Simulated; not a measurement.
# Band gap of SnPHO3 (Cc) from density functionals to GW

Wanted: a ladder of band gaps for SnPHO3 (Cc), from density functionals to G0W0.

Method: density functionals, hybrids and G0W0, plane waves, PAW.

### Step 1. Set-up

It takes space group Cc (No. 9, monoclinic). Conventional cell: a = 7.076 Å, b = 12.347 Å, c = 4.682 Å, α = 90.00°, β = 120.93°, γ = 90.00°. Sn has 3 O at 2.17 to 2.24 Å nearest. H has 1 P at 1.41 Å nearest. Nearest to P lie 1 H at 1.41 Å and 3 O at 1.54 to 1.55 Å. O has 1 P at 1.54 Å and 1 Sn at 2.24 Å nearest. O has 1 P at 1.54 Å and 1 Sn at 2.17 Å nearest. Nearest to O lie 1 P at 1.55 Å and 1 Sn at 2.19 Å. Farther neighbours and most contacts between anions are not listed.

Geometry: measured cell, ions relaxed with PBE. The runs that relaxed it are not among those shown.

The logs state that the PAW files were generated under PBE.

### Step 2. LDA on the 4×4×6 mesh

This step: DFT, LDA, plane waves, PAW; PAW set soft_1.

input.yaml reads:

```yaml
crystal:
  lattice:
    - [3.53785, -6.1734, 0.0]
    - [3.53785, 6.1734, 0.0]
    - [-2.4064519505, 0.0, 4.0161146174]
  atoms:
    - { symbol: Sn, position: [0.0346348397, 0.7576168482, 0.9413116492] }
    - { symbol: Sn, position: [0.7576168482, 0.0346348397, 0.4413116492] }
    - { symbol: H, position: [0.4125363365, 0.3019608886, 0.896928282] }
    - { symbol: H, position: [0.3019608886, 0.4125363365, 0.396928282] }
    - { symbol: P, position: [0.6386177545, 0.3656956079, 0.108934328] }
    - { symbol: P, position: [0.3656956079, 0.6386177545, 0.608934328] }
    - { symbol: O, position: [0.762687513, 0.6070401173, 0.4190579079] }
    - { symbol: O, position: [0.6070401173, 0.762687513, 0.9190579079] }
    - { symbol: O, position: [0.5656347291, 0.1431609431, 0.173991049] }
    - { symbol: O, position: [0.1431609431, 0.5656347291, 0.673991049] }
    - { symbol: O, position: [0.7922713772, 0.3988630448, 0.916646784] }
    - { symbol: O, position: [0.3988630448, 0.7922713772, 0.416646784] }
kpoints:
  mp_grid: { grid: [4, 4, 6] }
  band_path:
    path:
      - [0.0, 0.0, 0.0]
      - [0.0, 0.0, -0.5]
      - [-0.48091929, 0.48091929, -0.5]
      - [0.48091929, 0.51908071, -0.5]
      - [0.5, 0.5, -0.5]
      - [-0.5, 0.5, 0.0]
      - [0.0, 0.5, -0.5]
      - [0.0, 0.5, 0.0]
      - [0.1, 0.1, -0.1]
      - [0.0, 0.0, -0.45]
    npoints: 1
hamiltonian:
  xc: lda
  pseudopotentials: { kind: paw, paw: { folder: soft_1 }, xc_functional: pbe }
scf:
  occupations: { method: fixed }
  n_extra_bands: 8
output:
  eigenvalues: true
  forces: true
  stress: true
```

Command:

```console
$ dft run input.yaml --threads 2 --pin off --max-ram 92160MiB --backend cuda --events-out ev --progress --plain --runs-dir out --devices 1 --max-vram 13GiB
```

Numbers of over 12 decimals in the logs are rounded to 6 here.

The program printed:

```text
scf.n_extra_bands = 8 over 38 filled bands (N_el = 76.0): the run solves 46 bands
GPUs: using 1 of 1 available (devices: 1).
Engine: dft, x86_64-unknown-linux-gnu
Pseudopotentials: kind: paw
Pseudopotential: Sn, paw, valence charge 14, recommended cutoff 420 eV (normal), soft_1/Sn.paw
Pseudopotential: H, paw, valence charge 1, recommended cutoff 420 eV (normal), soft_1/H.paw
Pseudopotential: P, paw, valence charge 5, recommended cutoff 420 eV (normal), soft_1/P.paw
Pseudopotential: O, paw, valence charge 6, recommended cutoff 420 eV (normal), soft_1/O.paw
Functional definition: SPW92
  exchange = slater_x
  correlation = pw_c
device memory: the entry about to start is reckoned to put 2.8 GiB on a device that reports 44.7 GiB free (of which the cap on the GPU budget leaves the run 13.0 GiB)
GPU FFT provider: cuFFT
GPU libraries: cuBLAS 13.8.2, cuFFT 12.4.0, cuSOLVER 12.3.4
Crystal: 12 atoms, lattice volume = 175.428 Å³
Basis set: ecut = 420 eV, 3423 PW (Γ)
Bands: 46, of which v1, the nominal top of the filled ones, is band 38 counted from 1 (37 counted from 0)
Symmetry: 2 space group operations
Space group: Cc (ITA 9), of the structure as read, at distance tolerance 5.6e-5 Å
k-points: 34 of 96 (time reversal used)
Non-local potential: Sn, projectors of the file, l = 0: 2, l = 1: 2, l = 2: 2, l = 3: 1
Non-local potential: H, projectors of the file, l = 0: 2, l = 1: 1
Non-local potential: P, projectors of the file, l = 0: 2, l = 1: 2, l = 2: 1
Non-local potential: O, projectors of the file, l = 0: 2, l = 1: 2, l = 2: 1
PAW form: soft (Blöchl's): semilocal exchange-correlation on the pseudo side does not see the compensation charge
PAW frozen core: Sn, regenerated for the run's functional, and the local potential with it (the file was generated under x = pbe(κ = 0.804, μ = 0.219515), c = pbe(β = 0.066725))
PAW frozen core: P, regenerated for the run's functional, and the local potential with it (the file was generated under x = pbe(κ = 0.804, μ = 0.219515), c = pbe(β = 0.066725))
PAW frozen core: O, regenerated for the run's functional, and the local potential with it (the file was generated under x = pbe(κ = 0.804, μ = 0.219515), c = pbe(β = 0.066725))
PAW one-centre angular grid: Sn, 590 points (default); XC on 64 Gauss nodes
PAW one-centre angular grid: H, 110 points (default); XC on 64 Gauss nodes
PAW one-centre angular grid: P, 110 points (default); XC on 64 Gauss nodes
PAW one-centre angular grid: O, 110 points (default); XC on 64 Gauss nodes
Initial density: superposition of atomic densities (chi_scale 0.1, normalization cell, long waves kept (reshape's long-wave potential 0.29 eV rms))
Initial wavefunctions: pseudopotential atomic-orbital guess
GPU buffer pool allocated for 73728 grid points (all kernels)
GPU transforms: local potential and band sums: pruned to the plane-wave sphere, on 48×48×32
Functional: x = slater, c = lda
SCF iter   1: F=—  HF=-16579.860497 eV  |F-HF|=—  |Δ(HF+E_count)|=         —  Δρ=7.10e-2  dr2=8.07e0  ethr=3.10e-3  ⟨swp⟩=5.1  Hψ=6253  notcnv=0  defer=170
preconditioner: auto → Resta (q_TF=auto, 2.373 Å⁻¹)  ε∞=3.1  [insulator: Δε(μ)=3.812 eV  Ē_g=16.672 eV  n_scr=42 (ndim 8)  ℏωp=24.4 eV  f_vac=0.044  ε∞_Penn≈3.1]
SCF iter   2: F=—  HF=-16577.597982 eV  |F-HF|=—  |Δ(HF+E_count)|=    2.26e0  Δρ=3.38e-2  dr2=1.57e0  ethr=3.10e-3  ⟨swp⟩=3.0  Hψ=3410  notcnv=0  defer=196
SCF iter   3: F=—  HF=-16577.127386 eV  |F-HF|=—  |Δ(HF+E_count)|=   4.71e-1  Δρ=1.36e-2  dr2=2.97e-1  ethr=2.07e-3  ⟨swp⟩=3.9  Hψ=3166  notcnv=0  defer=200
SCF iter   4: F=—  HF=-16577.050131 eV  |F-HF|=—  |Δ(HF+E_count)|=   7.73e-2  Δρ=3.29e-3  dr2=1.67e-2  ethr=3.90e-4  ⟨swp⟩=2.6  Hψ=2603  notcnv=0  defer=204
SCF iter   5: F=—  HF=-16577.048141 eV  |F-HF|=—  |Δ(HF+E_count)|=   1.99e-3  Δρ=1.22e-3  dr2=2.42e-3  ethr=2.19e-5  ⟨swp⟩=3.0  Hψ=2462  notcnv=0  defer=204
SCF iter   6: F=—  HF=-16577.048350 eV  |F-HF|=—  |Δ(HF+E_count)|=   2.09e-4  Δρ=7.83e-4  dr2=9.43e-4  ethr=3.19e-6  ⟨swp⟩=2.8  Hψ=2517  notcnv=0  defer=204
SCF iter   7: F=—  HF=-16577.048235 eV  |F-HF|=—  |Δ(HF+E_count)|=   1.15e-4  Δρ=1.60e-4  dr2=5.15e-5  ethr=1.24e-6  ⟨swp⟩=2.0  Hψ=2114  notcnv=0  defer=200
SCF iter   8: F=—  HF=-16577.048450 eV  |F-HF|=—  |Δ(HF+E_count)|=   2.16e-4  Δρ=4.04e-5  dr2=3.49e-6  ethr=6.77e-8  ⟨swp⟩=2.0  Hψ=2229  notcnv=0  defer=181
SCF iter   9: F=—  HF=-16577.048452 eV  |F-HF|=—  |Δ(HF+E_count)|=   1.90e-6  Δρ=2.63e-5  dr2=9.83e-7  ethr=4.60e-9  ⟨swp⟩=2.1  Hψ=2368  notcnv=0  defer=181
SCF iter  10: F=—  HF=-16577.048452 eV  |F-HF|=—  |Δ(HF+E_count)|=   1.23e-7  Δρ=1.02e-5  dr2=1.56e-7  ethr=1.29e-9  ⟨swp⟩=2.8  Hψ=2461  notcnv=0  defer=178
SCF iter  11: F=-16577.048452 eV  HF=-16577.048452 eV  |F-HF|=1.78e-9  |Δ(HF+E_count)|=   1.22e-8  Δρ=2.23e-6  dr2=9.21e-9  ethr=1.32e-10  ⟨swp⟩=17.4  Hψ=9191  notcnv=0
SCF 1 converged in 11 iterations: F = -16577.048452 eV  dr2 = 9.21e-9
[...]
device memory: the entry about to start is reckoned to put 1.9 GiB on a device that reports 39.0 GiB free (of which the cap on the GPU budget leaves the run 13.0 GiB)
NSCF: frozen V_eff on 10 k-points
SCF converged after 11 iterations
Free energy (F): -16577.048452 eV
Harris-Foulkes:  -16577.048452 eV  (|F-HF|=1.78e-9)
Internal energy: -16577.048452 eV  (E = F + TS)
E sigma→0 (E₀):  -16577.048452 eV
Fermi energy:    4.160101 eV
--- Per-component energies (eV) ---
  E_band       = -487.032090
  E_kinetic    = 1524.612404
  E_local      = -6102.755331  (includes V_loc(G=0)·N_el)
  E_nonlocal   = 689.188373
  E_hartree    = 2593.023638
  E_xc         = -835.244585
  E_vxc        = -851.785906  (∫ρ·V_xc dr)
  E_paw        = -10419.149060  (= ΣΔE_a)
  E_vpaw       = -932.343345  (= ΣTr[D̂ρ^β])
  E_aug_tail   = 0.003271  (compensation charges beyond the density's cutoff)
  E_ewald      = -4028.393175
  E_core_change = 1.666014  (= ΣΔE_core)
  E_smearing   = -0.000000  (= −TS)
  E_closure    = 0.000000  (closes the sum)
  Σ components = -16577.048452   (vs F -16577.048452, Δ=0.00e0)
--- Forces (eV/Å), atoms counted from 1 ---
  atom   1  Sn    -0.30503172    -0.38070835    -0.40528366
  atom   2  Sn    -0.30503172     0.38070835    -0.40528366
  atom   3  H     -0.02905492     0.10844962    -0.06702926
  atom   4  H     -0.02905492    -0.10844962    -0.06702926
  atom   5  P      0.22808342    -0.41960798     0.32532894
  atom   6  P      0.22808342     0.41960798     0.32532894
  atom   7  O     -0.14053409    -0.33511153    -0.14494941
  atom   8  O     -0.14053409     0.33511153    -0.14494941
  atom   9  O      0.32605391     0.00509241     0.05293377
  atom  10  O      0.32605391    -0.00509241     0.05293377
  atom  11  O     -0.07951773     0.29087309     0.23900152
  atom  12  O     -0.07951773    -0.29087309     0.23900152
  max |Σ_I F_I| component: 3.80e-6 eV/Å
--- Stress (GPa, compression-positive) ---
       -4.370107      -0.000000      -0.096666
       -0.000000      -4.403672      -0.000000
       -0.096667      -0.000000      -3.923525
  P = ⅓ Tr σ = -4.2324 GPa (-42.324 kbar)
--- Band table (eV; the first three rows and the last of 34) ---
  k-point 0: bands = [... 34 lower, 2.4971, 2.5368, 3.3962, 4.1601, 7.8247, 9.0764, 9.1447, 9.3361, ... 4 higher]
  k-point 1: bands = [... 34 lower, 2.4444, 2.6516, 3.2941, 4.0144, 7.8674, 8.8220, 9.0387, 9.6629, ... 4 higher]
  k-point 2: bands = [... 34 lower, 2.5106, 2.9147, 3.1210, 3.7327, 7.7241, 8.1015, 9.2489, 9.6249, ... 4 higher]
  k-point 33: bands = [... 34 lower, 2.8355, 2.8355, 3.3940, 3.3940, 7.6978, 7.6978, 9.0400, 9.0400, ... 4 higher]
```

Wall time 13 s (1 × NVIDIA H100 80GB HBM3 (shared by 6 runs) with 2 threads of AMD EPYC 7R13 (Zen 3), shared host); peak memory 0.96 GiB.

In the SCF lines HF is the Harris–Foulkes energy and dr2 the Hartree energy of the density residual, in eV; the loop may stop once dr2 is under the threshold and the program's other checks hold. Hψ counts applications of the Hamiltonian.

This step gave:

- pressure: -4.232 GPa
- gap: 3.461 eV
- valence top at: k = (0.100, 0.100, -0.100)
- conduction bottom at: k = (0.000, 0.000, -0.450)
- least direct gap: 3.665 eV

Over mesh and listed points the gap is 3.461 eV, from k = (0.100, 0.100, -0.100) to k = (0.000, 0.000, -0.450). The least direct gap found is 3.665 eV, at k = Γ. On the 4×4×6 mesh alone the same run gives 3.485 eV, so that mesh misses an edge of LDA: 3.485 − 3.461 = +0.024 eV. The pressure in this cell is -4 GPa; the cell is kept.

### Step 3. PBEsol on the 4×4×6 mesh

This step: DFT, PBEsol, plane waves, PAW; PAW set soft_1.

Changes to input.yaml since step 2:

```diff
@@ -34,3 +34,3 @@
 hamiltonian:
-  xc: lda
+  xc: pbesol
   pseudopotentials: { kind: paw, paw: { folder: soft_1 }, xc_functional: pbe }
```

The program printed:

```text
[...]
GPUs: using 1 of 1 available (devices: 1).
[...]
GPU FFT provider: cuFFT
GPU libraries: cuBLAS 13.8.2, cuFFT 12.4.0, cuSOLVER 12.3.4
Crystal: 12 atoms, lattice volume = 175.428 Å³
Basis set: ecut = 420 eV, 3423 PW (Γ), exchange–correlation on 96×96×64 points (8 copies of the dense FFT grid, shifted against one another)
Bands: 46, of which v1, the nominal top of the filled ones, is band 38 counted from 1 (37 counted from 0)
Symmetry: 2 space group operations
[...]
k-points: 34 of 96 (time reversal used)
[...]
GPU buffer pool allocated for 73728 grid points (all kernels)
[...]
SCF iter   1: F=—  HF=-16781.933543 eV  |F-HF|=—  |Δ(HF+E_count)|=         —  Δρ=7.20e-2  dr2=8.22e0  ethr=3.10e-3  ⟨swp⟩=5.1  Hψ=6242  notcnv=0  defer=170
[...]
atom   7  O     -0.03048628    -0.11917084     0.02507041
  atom   8  O     -0.03048628     0.11917084     0.02507041
  atom   9  O      0.07137634    -0.06503168     0.04041623
  atom  10  O      0.07137634     0.06503168     0.04041623
  atom  11  O      0.03486373     0.09473557     0.06406941
  atom  12  O      0.03486373    -0.09473557     0.06406941
  max |Σ_I F_I| component: 3.32e-5 eV/Å
--- Stress (GPa, compression-positive) ---
       -0.987403      -0.000000      -0.291814
       -0.000000      -1.402081      -0.000000
       -0.291815      -0.000000      -0.859725
  P = ⅓ Tr σ = -1.0831 GPa (-10.831 kbar)
--- Band table (eV; the first three rows and the last of 34) ---
  k-point 0: bands = [... 34 lower, 2.7125, 2.7749, 3.6251, 4.4313, 8.1225, 9.3652, 9.4454, 9.6400, ... 4 higher]
  k-point 1: bands = [... 34 lower, 2.6625, 2.8911, 3.5288, 4.2825, 8.1608, 9.1202, 9.3363, 9.9683, ... 4 higher]
  k-point 2: bands = [... 34 lower, 2.7480, 3.1526, 3.3690, 3.9928, 8.0169, 8.4010, 9.5600, 9.9463, ... 4 higher]
  k-point 33: bands = [... 34 lower, 3.0644, 3.0644, 3.6505, 3.6505, 8.0024, 8.0024, 9.3474, 9.3474, ... 4 higher]
[key lines of the parts left out:]
SCF converged after 11 iterations
Free energy (F): -16779.362200 eV
Fermi energy:    4.431343 eV
```

Wall time 10 s (1 × NVIDIA H100 80GB HBM3 (shared by 6 runs) with 2 threads); peak memory 0.96 GiB; 12 s of CPU time.

Numbers from this step:

```
pressure             : -1.083 GPa
gap                  : 3.489 eV
valence top at       : k = (0.100, 0.100, -0.100)
conduction bottom at : k = (0.000, 0.000, -0.450)
least direct gap     : 3.691 eV
```

Over mesh and listed points the gap is 3.489 eV, from k = (0.100, 0.100, -0.100) to k = (0.000, 0.000, -0.450). The least direct gap found is 3.691 eV, at k = Γ. On the 4×4×6 mesh alone the same run gives 3.512 eV, so that mesh misses an edge of PBEsol: 3.512 − 3.489 = +0.023 eV. PBEsol against LDA: 3.489 − 3.461 = +0.028 eV, with the same mesh, files and cutoff, and both edges at the same k points.

### Step 4. PBE on the 4×4×6 mesh

Levels along a band path and on the mesh show where this functional puts the band edges.

This step: DFT, PBE, plane waves, PAW; PAW set soft_1.

Changes to input.yaml since step 3:

```diff
@@ -22,18 +22,11 @@
     path:
-      - [0.0, 0.0, 0.0]
-      - [0.0, 0.0, -0.5]
-      - [-0.48091929, 0.48091929, -0.5]
-      - [0.48091929, 0.51908071, -0.5]
-      - [0.5, 0.5, -0.5]
-      - [-0.5, 0.5, 0.0]
-      - [0.0, 0.5, -0.5]
-      - [0.0, 0.5, 0.0]
-      - [0.1, 0.1, -0.1]
-      - [0.0, 0.0, -0.45]
-    npoints: 1
+      - [[0.0, 0.0, 0.0], [0.0, 0.0, -0.5], [-0.48091929, 0.48091929, -0.5]]
+      - [[0.48091929, 0.51908071, -0.5], [0.5, 0.5, -0.5], [0.0, 0.0, 0.0], [-0.5, 0.5, 0.0]]
+      - [[0.0, 0.5, -0.5], [0.0, 0.0, 0.0], [0.0, 0.5, 0.0]]
+    npoints: 10
 hamiltonian:
-  xc: pbesol
-  pseudopotentials: { kind: paw, paw: { folder: soft_1 }, xc_functional: pbe }
+  xc: pbe
+  pseudopotentials: { kind: paw, paw: { folder: soft_1 } }
 scf:
-  occupations: { method: fixed }
+  occupations: { method: fermi_dirac, width: 0.02 }
   n_extra_bands: 8
@@ -43 +36,5 @@
   stress: true
+  write_density: true
+  write_potential: true
+  elf: true
+  volumetric_format: npy
```

The program printed:

```text
[...]
GPUs: using 1 of 1 available (devices: 1).
[...]
GPU FFT provider: cuFFT
GPU libraries: cuBLAS 13.8.2, cuFFT 12.4.0, cuSOLVER 12.3.4
Crystal: 12 atoms, lattice volume = 175.428 Å³
Basis set: ecut = 420 eV, 3423 PW (Γ), exchange–correlation on 96×96×64 points (8 copies of the dense FFT grid, shifted against one another)
[...]
k-point 0: bands = [... 34 lower, 2.7981, 2.8928, 3.7138, 4.5507, 8.3247, 9.5651, 9.6374, 9.8447, ... 4 higher]
  k-point 1: bands = [... 34 lower, 2.7536, 3.0101, 3.6243, 4.4017, 8.3630, 9.3163, 9.5383, 10.1718, ... 4 higher]
  k-point 2: bands = [... 34 lower, 2.8663, 3.2672, 3.4803, 4.1099, 8.2209, 8.6018, 9.7659, 10.1503, ... 4 higher]
  k-point 33: bands = [... 34 lower, 3.1685, 3.1685, 3.7710, 3.7710, 8.2018, 8.2018, 9.5548, 9.5548, ... 4 higher]
[key lines of the parts left out:]
SCF converged after 11 iterations
Free energy (F): -16999.569076 eV
Fermi energy:    6.336082 eV
P = ⅓ Tr σ = 1.8276 GPa (18.276 kbar)
```

It took 11 s on 1 × NVIDIA H100 80GB HBM3 (shared by 6 runs) with 2 threads; peak memory 1.1 GiB; 13 s of CPU time.

Numbers from this step:

- pressure: 1.828 GPa
- gap: 3.573 eV
- valence top at: k = (0.100, 0.100, -0.100)
- conduction bottom at: k = (0.000, 0.000, -0.450)
- least direct gap: 3.774 eV

Over mesh and path the gap is 3.573 eV, from k = (0.100, 0.100, -0.100) to k = (0.000, 0.000, -0.450). The least direct gap found is 3.774 eV, at k = Γ. On the 4×4×6 mesh alone the same run gives 3.596 eV, so that mesh misses an edge of PBE: 3.596 − 3.573 = +0.023 eV. PBE against PBEsol: 3.573 − 3.489 = +0.084 eV, with the same mesh, files and cutoff, and both edges at the same k points.

### Step 5. PBE+SOC on the 4×4×6 mesh

This run has two-component orbitals with spin-orbit coupling.

This step: DFT, PBE with spin-orbit coupling, plane waves, PAW; PAW set soft_1.

input.yaml, the sections that differ from step 4:

```yaml
kpoints:
  mp_grid: { grid: [4, 4, 6] }
  band_path:
    path:
      - [0.0, 0.0, 0.0]
      - [0.0, 0.0, -0.5]
      - [-0.48091929, 0.48091929, -0.5]
      - [0.48091929, 0.51908071, -0.5]
      - [0.5, 0.5, -0.5]
      - [-0.5, 0.5, 0.0]
      - [0.0, 0.5, -0.5]
      - [0.0, 0.5, 0.0]
      - [0.1, 0.1, -0.1]
      - [0.0, 0.0, -0.45]
    npoints: 1
hamiltonian:
  xc: pbe
  pseudopotentials: { kind: paw_fr, paw: { folder: soft_1 } }
scf:
  occupations: { method: fixed }
  n_extra_bands: 16
magnetization:
  noncollinear: true
  spin_orbit: true
# crystal, output: as in step 4
```

The program printed:

```text
[...]
GPUs: using 1 of 1 available (devices: 1).
[...]
non-collinear run that drives no moment, with spin-orbit: no starting moment large enough to seed its density (crystal.atoms[].spin), no starting occupations that ask for one, no magnetisation constraint and no magnetic field, so the semilocal B_xc is pinned to zero
[...]
k-point 0: bands = [... 72 lower, 3.7120, 3.7120, 4.5498, 4.5498, 8.3022, 8.3022, 9.4249, 9.4249, ... 12 higher]
  k-point 1: bands = [... 72 lower, 3.6217, 3.6239, 4.3965, 4.4051, 8.3145, 8.3617, 9.2087, 9.2877, ... 12 higher]
  k-point 2: bands = [... 72 lower, 3.4792, 3.4804, 4.1037, 4.1143, 8.1660, 8.2257, 8.5757, 8.5864, ... 12 higher]
  k-point 33: bands = [... 72 lower, 3.7620, 3.7620, 3.7785, 3.7785, 8.1625, 8.1625, 8.2037, 8.2037, ... 12 higher]
[key lines of the parts left out:]
SCF converged after 10 iterations
Magnetization: |M| = 0.0000 μB,  M = (+0.0000, +0.0000, +0.0000) μB
Free energy (F): -17003.826042 eV
Fermi energy:    4.549765 eV
P = ⅓ Tr σ = 1.8069 GPa (18.069 kbar)
```

It took 10 s on 1 × NVIDIA H100 80GB HBM3 (shared by 6 runs) with 2 threads; peak memory 1.4 GiB.

This step gave:

```
pressure             : 1.807 GPa
gap                  : 3.534 eV
valence top at       : k = (0.100, 0.100, -0.100)
conduction bottom at : k = (0.000, 0.000, -0.450)
least direct gap     : 3.752 eV
```

Over mesh and listed points the gap is 3.534 eV, from k = (0.100, 0.100, -0.100) to k = (0.000, 0.000, -0.450). The least direct gap found is 3.752 eV, at k = Γ. On the 4×4×6 mesh alone the same run gives 3.565 eV, so that mesh misses an edge of PBE+SOC: 3.565 − 3.534 = +0.031 eV. PBE+SOC against PBE: 3.534 − 3.573 = −0.039 eV, with the same mesh, set of files (read in its fully relativistic form for the spin-orbit run) and cutoff, and both edges at the same k points. The spin-orbit run sees mesh and listed points alone, so its gap is an upper bound: the coupling can move an edge off these points, the more so as this crystal has no centre of inversion, and the change over the zone, its sign included where it is small, is not known.

[end of part 1 of 3]

[Paths, hosts, dates, memory and timing lines, banners, echoed tables and standing remarks are left out of the program output.]

[Logs are printed without paths, hosts, clocks, repeated set-up lines and the standing remarks that a program may print on its own settings, such as how far it seeks lower states.]

[Runs of the session that timed out or met a known fault of the program may be left out.]

[Cells called generated may have been cut or substituted from an entry of the Crystallography Open Database or the Materials Project.]

[Hosts, paths, dates, database ids (printed as entryN), source tags and the programs' standing remarks are cut or masked in the printed files.]

[Where an RPA ε∞ is given, it is that of the G0W0 mesh and is not shown converged in it. Names of k-points follow the symmetry that the program found, which can be lower than the space group named. Band edges on a path are those of the sampled points; other points can move an edge, and change direct to indirect where valleys lie close.]

[Hybrid gaps are those of their k-mesh and are not shown converged in it.]
